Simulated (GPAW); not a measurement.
# Electronic dielectric constant of anatase TiO₂ from that of rutile by three density rules

## Problem

The refractive index of anatase, the I4₁/amd form of TiO₂, governs how strongly its pigment particles scatter light. Rutile, the P4₂/mnm form, has the same composition but a different density. If its electronic dielectric constant is known, a density rule offers an estimate for anatase without a new calculation of the response.

Index 1 denotes rutile and index 2 anatase. The cells were measured by diffraction, and starting structures of one or more of the runs came from the Crystallography Open Database. The dielectric constants are computed means over the principal directions, with the ions held fixed.

| quantity | symbol | value | unit | origin |
| --- | --- | --- | --- | --- |
| volume per formula unit, known form | V_1 | 31.18 | Å³ | from the cell |
| electronic dielectric constant there, mean of the principal values (RPA with local fields) | ε_1 | 7.158 | – | computed [1] |
| volume per formula unit, this form | V_2 | 34.06 | Å³ | from the cell |
| computed constant at the second volume, used only to infer the change of polarisability | ε_2 | 6.066 | – | computed [1] |
| origin of the two cells | cells | measured (diffraction); measured (diffraction) | – | structures |
| least direct gap at the first volume | E(g,1) | 1.79 | eV | computed [2] |
| least direct gap at the second volume | E(g,2) | 2.37 | eV | computed [2] |

[1] Computed: GPAW 26.7.0, DFT, LDA, plane-wave PAW (GPAW data sets), scalar-relativistic, linear-response TDDFT, optical limit.

[2] Computed: GPAW 26.7.0, DFT, LDA, plane-wave PAW (GPAW data sets), scalar-relativistic, bands on a dense mesh at fixed density.

1. Obtain the Lorentz-Lorenz and Drude rules from the polarisation of a dense medium, and state the Gladstone-Dale rule.
2. Predict the dielectric constant of anatase from ε₁ and the two volumes.
3. Compare the predictions with ε₂, and find the change of polarisability that the Lorentz field would require.
4. Decide what the comparison says about the two crystals, and how far the rules can be trusted.

## Polarisation and the local field

In Gaussian units, let each formula unit of volume V carry a polarisability α. The polarisation is

P = (α/V) E_loc, with E_loc = E + bP.

Eliminating E_loc and using ε = 1 + 4πP/E gives

ε − 1 = 4π(α/V)/(1 − bα/V).

The Lorentz value b = 4π/3 assumes point-like dipoles in surroundings of cubic symmetry. It leads to

(ε − 1)/(ε + 2) = 4πα/(3V).

With no local-field correction, b = 0 and ε − 1 = 4πα/V. If α is the same in both forms, the quantities that stay constant are

Lorentz-Lorenz: V(ε − 1)/(ε + 2)

Drude: V(ε − 1).

The Gladstone-Dale rule is empirical. It keeps V(n − 1) constant, with n = √ε.

For ε close to 1 the three rules agree to first order in ε − 1. Here ε is far from 1. Differentiating the first two rules with respect to ln ρ, where ρ is the density, gives (ε − 1)(ε + 2)/3 for Lorentz-Lorenz and ε − 1 for Drude. At ε near 7 the Lorentz field therefore makes the response to density about three times as strong.

## From the density of rutile to that of anatase

Equal formula units have equal mass, so the density ratio is the inverse volume ratio:

ρ₂/ρ₁ = V₁/V₂ = 31.18 Å³/34.06 Å³ = 0.9154.

For Lorentz-Lorenz, the factor x = (ε − 1)/(ε + 2) scales with density:

x₁ = (7.158 − 1)/(7.158 + 2) = 0.6724

x₂ = 0.6724 × 0.9154 = 0.6155

ε_LL = (1 + 2x₂)/(1 − x₂) = (1 + 2 × 0.6155)/(1 − 0.6155) = 5.802.

The Drude rule scales ε − 1 itself:

ε_D = 1 + (7.158 − 1) × 0.9154 = 6.637.

Gladstone-Dale scales n − 1:

ε_GD = [1 + (√7.158 − 1) × 0.9154]² = 6.420.

All these constants are dimensionless.

## The polarisability implied by the Lorentz field

The computed constant of anatase now enters for the first time. Solving the Lorentz-Lorenz relation for α in each form gives

α₁ = 3V₁x₁/(4π) = 3 × 31.18 Å³ × 0.6724/(4π) = 5.005 Å³

α₂ = [3V₂/(4π)] (ε₂ − 1)/(ε₂ + 2) = [3 × 34.06 Å³/(4π)] × (6.066 − 1)/(6.066 + 2) = 5.107 Å³.

If the change is written as α ∝ V^Λ, then

Λ = ln(α₂/α₁)/ln(V₂/V₁) = ln(5.107/5.005)/ln(34.06/31.18) = 0.23.

A fixed polarisability has Λ = 0. With Λ = 1, α/V and hence ε would not change at all.

| quantity | model | reference value | unit | model less reference |
| --- | --- | --- | --- | --- |
| Lorentz-Lorenz, against the calculation at the second volume | 5.802 | 6.066 (a) | – | −0.26 (−4.4 %) |
| Drude form, against the calculation at the second volume | 6.637 | 6.066 (a) | – | +0.57 (+9.4 %) |
| Gladstone-Dale, against the calculation at the second volume | 6.420 | 6.066 (a) | – | +0.35 (+5.8 %) |

(a) Full calculation, as in [1].

## What the comparison tests

The reference is a linear-response calculation in the random-phase approximation, with local fields, on LDA states. It is not a measurement. The rutile input comes from the same level, so the test concerns the transfer between the two forms.

All three rules give the right direction, and Lorentz-Lorenz comes closest. The change in ε is a stricter test than its total value. The computed constant falls by 1.09 from rutile to anatase. Lorentz-Lorenz gives a fall of 1.36, about a quarter too much; Gladstone-Dale gives 0.74, about two thirds of the computed fall; Drude gives 0.52, about half.

The value of Λ is sensitive to small relative errors. A 1 % change in ε₂ alone shifts Λ by about 0.05, and an error of about 4 % in one form relative to the other could remove it.

## Local field or electronic structure?

The 2 % rise in α depends on the assumed Lorentz field. With b = 0, the same two computed constants require α to fall by about 10 %. Some intermediate b would fit both with α unchanged. Such a weaker field is plausible, because the Ti–O bonds are partly covalent and their charge is not a set of separate point dipoles, but two values of ε cannot establish it.

Penn's picture expresses the Drude miss as a change in an average gap E_P:

ε − 1 ∝ 1/(V E_P²).

To remove that miss, E_P must be about 5 % larger in anatase. For an average gap of roughly 10 eV, this is about half an electronvolt. The computed least direct gap is larger in anatase by 0.58 eV, which has the right sign and a similar size. This supports the explanation without proving it, since the least gap is not the average gap.

Compression of a single structure is expected to confine the anions and widen the average gap. Here the denser form has the smaller least direct gap and, in Penn's picture, also the smaller average gap. If that expectation holds, the different linking and distortion of the TiO₆ octahedra matter alongside density. Since the two crystals differ in structure, Λ = 0.23 should not be used as a compression coefficient of either one.

## Use of the estimate

From the computed rutile constant, the rules predict about 5.8 (Lorentz-Lorenz), 6.4 (Gladstone-Dale) and 6.6 (Drude) for anatase. For this pair, the first and last enclose the fuller result.

An error in ε₁ passes into the prediction. Constants of oxides at this level are commonly wrong by roughly 10 %; lowering ε₁ by that amount lowers the three predictions by about 0.5 to 0.7. For a real pigment this doubt is larger than the Lorentz-Lorenz miss. The rules also give only a mean constant, so they say nothing about the birefringence of these tetragonal crystals.

A neighbouring quantity is the change of anatase's refractive index under hydrostatic pressure. The same law gives it from the compressibility once Λ is known. Measured at pressures where the anatase structure persists, it would test how the polarisability responds to volume without a change of crystal structure.

Measured cost of this study's runs, whether or not they are used above (GPAW, LDA, TiO2, 6 atoms, cutoff 450 eV), on shared hosts:

| run | k-mesh | local-field cutoff | hardware | wall time |
| --- | --- | --- | --- | --- |
| SCF | 5×5×8 | – | 1 thread of AMD EPYC 9R45 (Zen 5) | 19 s |
| states at fixed density | 8×8×10 | – | 1 thread of AMD EPYC 9R45 (Zen 5) | 58 s |
| dielectric function | 8×8×10 | 60 eV | 1 thread of AMD EPYC 9R45 (Zen 5) | 14 s |
| SCF | 8×8×8 | – | 1 thread of Arm Neoverse V2 | 82 s |
| states at fixed density | 12×12×12 | – | 1 thread of Arm Neoverse V2 | 5.2 min |
| dielectric function | 12×12×12 | 60 eV | 1 thread of Arm Neoverse V2 | 75 s |

Each time is that of one step. Some steps read the files of earlier runs, which need not all be listed here.
